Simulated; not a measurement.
# H_i (antibonding, by P) (−1) in a 54-atom cell of GaP (F-43m), part 2 of 2

How does the lattice of GaP (F-43m) respond to H_i (antibonding, by P) at charge −1, and which states lie at the filling edge? The model is a cell of 54 host atoms with 1 H put in.

Plane-wave PAW DFT, r2SCAN and HSE06; relaxation and single points of a defect supercell at fixed charge in a uniform background.

So far: The structure; Relaxation, r2SCAN.

**3. Single point on the relaxed structure**

Level of this step: plane-wave PAW DFT, r2SCAN; single point of a supercell at fixed charge in a uniform background; PAW set soft_1.

This run also reports how far each state near the gap is spread.

The input, qm1.semi/input.yaml:

```yaml
crystal:
  checkpoint: "../qm1.relax.run"
  host: checkpoint
total_charge: -1
basis:
  ecutwfc: 500
  xc_grid: 2
hamiltonian:
  xc: r2scan
  pseudopotentials: { kind: paw, paw: { folder: soft_1 } }
kpoints:
  mp_grid: { grid: [2, 2, 2], shift: [0.5, 0.5, 0.5] }
scf:
  occupations: { method: fixed }
  max_iter: 100
output:
  forces: true
  charged_corrections:
    epsilon: 10.68
    static_epsilon: 12.72
    defect_position: [0.532852, 0.532852, 0.199519]
  eigenvalues: true
  eigenstates: { localisation: true }
checkpoint:
  read: "../qm1.relax.run"
  write: "../qm1.semi.run"
  compress: false
  write_wavefunctions: false
  write_every: 100000
```

The run is started by

```bash
dft run input.yaml --threads 32 --pin off --max-ram 84787MiB --backend cuda --events-out ev --progress --plain --runs-dir out --max-vram 78GiB
```

Numbers of over 12 decimals in the logs are rounded to 6 here.

What it wrote:

```text
[...]
crystal.checkpoint: the structure is that of <dir>, a `relax` run, at its step 6: its result, under r2scan at a charge of -1 e; 55 atoms read, 0 with a starting moment; crystal.structure_sha256 for this input is
[...]
device memory: the entry about to start is reckoned to put 14.6 GiB on a device that reports 182.5 GiB free (of which the cap on the GPU budget leaves the run 78.0 GiB)
GPU FFT provider: cuFFT
GPU libraries: cuBLAS 13.8.1, cuFFT 12.4.0, cuSOLVER 12.3.2
GPU matrix products: emulated (plane waves: as basis.precision tells), large ones in fixed point in workspaces of 1.00 GiB
Crystal: 55 atoms, lattice volume = 1093.658 Å³
Basis set: ecut = 500 eV, 27725 PW (Γ), exchange–correlation on 180×180×180 points (8 copies of the dense FFT grid, shifted against one another)
Bands: 299, of which v1, the nominal top of the filled ones, is band 244 counted from 1 (243 counted from 0)
Symmetry: 1 space group operations
[...]
k-points: 4 of 8 (time reversal used)
[...]
Stability of the state it starts from, as read at its close in the unpolarized treatment: not read negative (Ritz values of 1 − χ₀K, real part plus size of imaginary part, from 0.95 to 1.2, by its mixing steps under no symmetry)
[...]
GPU buffer pool allocated for 729000 grid points (all kernels)
GPU transforms: local potential and band sums: pruned to the plane-wave sphere, on 90×90×90
[...]
SCF iter   1: F=—  HF=-122869.064389 eV  |Δ(HF+E_count)|=         —  Δρ=1.56e-6  dr2=2.68e-8  dr2_τ=2.47e-10  Hψ=2942
[...]
SCF iter   2: F=-122869.064389 eV  HF=-122869.064389 eV  |Δ(HF+E_count)|=   1.13e-8  Δρ=1.04e-6  dr2=1.19e-8  dr2_τ=1.01e-10  Hψ=2644
SCF 1 converged in 2 iterations: F = -122869.064389 eV  dr2 = 1.19e-8
[...]
SCF converged after 2 iterations
Free energy (F): -122869.064389 eV
[...]
Internal energy: -122869.064389 eV  (E = F + TS)
E sigma→0 (E₀):  -122869.064389 eV
Fermi energy:    7.980935 eV
[...]
--- Forces (eV/Å), atoms counted from 1 ---
  atom   1  Ga     0.00082624     0.00047140    -0.00186738
  atom   2  P      0.00035149     0.00125875     0.00023665
  [... 4 atoms left out ...]
  [... 49 more lines of this table ...]
  max |Σ_I F_I| component: 3.44e-4 eV/Å
--- Charged-cell corrections in eV (Makov–Payne, q = -1.000 e, ε = 10.680 of the electrons, 12.720 with the ions) ---
[...]
E_corr1          = +0.188986  (monopole, q²α_M/2εL)
  F Makov-Payne    = n/a  (the rows are of the electrons' constant alone; dft place-levels tells what screens the charge)
[...]
--- Band table (eV) ---
[...]
```

Elapsed: 3 s, on 1 × NVIDIA GB200 with 32 threads of Arm Neoverse V2, shared host; peak memory 2.1 GiB; 26 s of CPU time.

States next to the filling edge at the first k-point, on the run's own zero (eigenstates.tsv). The participation number counts the atoms that a state is spread over, of 55; bands count from 0.

```csv
spin,band,energy (eV),occupation,participation,largest share on,share
both,238,5.971,2.00,46.1,P6,0.03
both,239,6.191,2.00,44.5,P28,0.04
both,240,6.191,2.00,44.5,P32,0.04
both,241,6.763,2.00,42.4,P28,0.04
both,242,6.763,2.00,42.4,P44,0.04
both,243,7.746,2.00,11.1,Ga51,0.20
both,244,8.945,0.00,48.2,Ga7,0.03
both,245,9.002,0.00,53.8,P6,0.02
both,246,9.002,0.00,53.8,Ga1,0.02
both,247,9.125,0.00,51.1,Ga27,0.03
both,248,9.336,0.00,43.2,Ga25,0.05
```

Under r2SCAN at the first k-point of a 2×2×2 shifted mesh, the highest filled state is spread over 11 of 55 atoms, and the lowest empty one, 1.20 eV above it, is spread over 48 of 55 atoms.

**4. Single point on the relaxed structure, HSE06**

Exact exchange opens the gap and lessens the self-interaction that spreads bound carriers; this run is a single point, since a relaxation would cost many times more. This run also reports how far each state near the gap is spread.

qm1.hybm/input.yaml, as its differences from qm1.semi/input.yaml of step 3:

```diff
@@ -5,6 +5,6 @@
 basis:
-  ecutwfc: 500
+  ecutwfc: 420
   xc_grid: 2
 hamiltonian:
-  xc: r2scan
+  xc: hse06
   pseudopotentials: { kind: paw, paw: { folder: soft_1 } }
@@ -24,4 +24,3 @@
 checkpoint:
-  read: "../qm1.relax.run"
-  write: "../qm1.semi.run"
+  write: "../qm1.hybm.run"
   compress: false
```

What it wrote:

```text
[...]
davidson cushion auto → on  (no smearing: the cushion is to keep the highest requested band from converging to the state above it; pin scf.eigensolver.cushion to override)
[...]
Crystal: 55 atoms, lattice volume = 1093.658 Å³
Basis set: ecut = 420 eV, 21331 PW (Γ), exchange–correlation on 160×160×160 points (8 copies of the dense FFT grid, shifted against one another)
Bands: 299, of which v1, the nominal top of the filled ones, is band 244 counted from 1 (243 counted from 0)
Symmetry: 1 space group operations
[...]
k-points: 4 of 8 (time reversal used)
[...]
SCF iter   1: F=—  HF=-122576.202381 eV  |Δ(HF+E_count)|=         —  Δρ=4.21e-2  dr2=1.90e1  Hψ=3732
[...]
SCF iter   2: F=—  HF=-122574.195655 eV  |Δ(HF+E_count)|=    2.01e0  Δρ=2.35e-2  dr2=4.13e0  Hψ=3658
[...]
SCF 4 converged in 2 iterations: F = -122602.248977 eV  dr2 = 5.98e-9
[...]
hybrid SCF converged: 3 outer / 17 inner (+9 warm-up), last move |dexx| = 2.51e-8 eV, tail = 1.55e-8 eV
Stability not checked: this state was not tested for a lower state beside it, because the functional holds exact exchange (a hybrid, or Hartree-Fock), whose exchange loop this test does not read (fock_operator; see scf.lower_state_search)
Free energy (F): -122602.248977 eV
[...]
Internal energy: -122602.248977 eV  (E = F + TS)
E sigma→0 (E₀):  -122602.248977 eV
Fermi energy:    7.890638 eV
[...]
--- Forces (eV/Å), atoms counted from 1 ---
  atom   1  Ga     0.00074476     0.00037184    -0.00289620
  atom   2  P     -0.00100823    -0.00002850    -0.00109238
  [... 4 atoms left out ...]
  [... 49 more lines of this table ...]
  max |Σ_I F_I| component: 1.35e-5 eV/Å
[...]
E_corr1          = +0.188986  (monopole, q²α_M/2εL)
[...]
--- Band table (eV) ---
[...]
```

The job ended after 24 s (1 × NVIDIA GB200 with 32 threads; peak memory 4.1 GiB; 2 min of CPU time).

Reading the cycles: dr2 is the Hartree energy of the density residual (eV), the measure of convergence; HF is the Harris–Foulkes estimate of the energy, which meets the free energy F at convergence.

Under HSE06 at a 2×2×2 shifted mesh the largest force component on this structure is 0.05 eV/Å.

Under HSE06 at the first k-point of a 2×2×2 shifted mesh, the highest filled state is spread over 11 of 55 atoms, and the lowest empty one, 1.49 eV above it, is spread over 48 of 55 atoms.

From the caveats of place-levels on the HSE06 run of this state at a 2×2×2 shifted mesh, each cut to its opening words:

- charge −1: how wide its charge is, is not read beside other atoms or cores, and a band state would take no correction

**5. Outcome**

| Property | Result |
| --- | --- |
| charge | −1 |
| total moment | none, the run has no spin polarisation |
| energy gained in the first finished relaxation of this state as set up | 1.44 eV, from the start as set up |
| largest displacement from the places given at the start (r2SCAN) | 0.56 Å |
| neighbours of H55 (r2SCAN) | P 1.56, P 2.53, P 2.53, P 2.53, Ga 2.60, Ga 2.60, Ga 2.60 Å |
| correction by place-levels, image charge and alignment (HSE06) | 0.16 eV |
| highest filled state at the first k-point (r2SCAN, 2×2×2 shifted mesh) | spread over 11 of 55 atoms |
| lowest empty state at the first k-point (r2SCAN, 2×2×2 shifted mesh) | 1.20 eV above it, spread over 48 of 55 atoms |
| highest filled state at the first k-point (HSE06, 2×2×2 shifted mesh) | spread over 11 of 55 atoms |
| lowest empty state at the first k-point (HSE06, 2×2×2 shifted mesh) | 1.49 eV above it, spread over 48 of 55 atoms |

**Reading.** At charge −1 the cell relaxes by 1.44 eV from its start (a figure that depends in part on that start) in its first finished relaxation; after the last one (r2SCAN) atoms stand up to 0.56 Å from the places given at the start; at the first k-point (r2SCAN, 2×2×2 shifted mesh) the highest filled state is spread over 11 of 55 atoms and the lowest empty one lies 1.20 eV above it. place-levels (HSE06) holds charge −1 at 0 μB, and puts (0/−1) at 1.68 eV above the valence top, with a gap of 2.29 eV. The energy fell by 1.444 eV from the randomly displaced start; against the sites as typed, H55 ends farthest off, by 0.56 Å, once the mean shift is taken out. What this leaves open (r2SCAN results): r2SCAN makes the gap too small and tends to spread out bound carriers.

[Logs are printed without paths, hosts, clocks, repeated set-up lines and the standing remarks that a program may print on its own settings, such as how far it seeks lower states.]

[Hosts, paths, dates, database ids (printed as entryN), source tags and the programs' standing remarks are cut or masked in the printed files.]

[A defect's name tells the site on which it was built; relaxed atoms can leave that site.]

[For some hosts the program warned that the k-mesh of the response run may be too coarse for force constants and the static dielectric constant; such warnings are not shown here.]
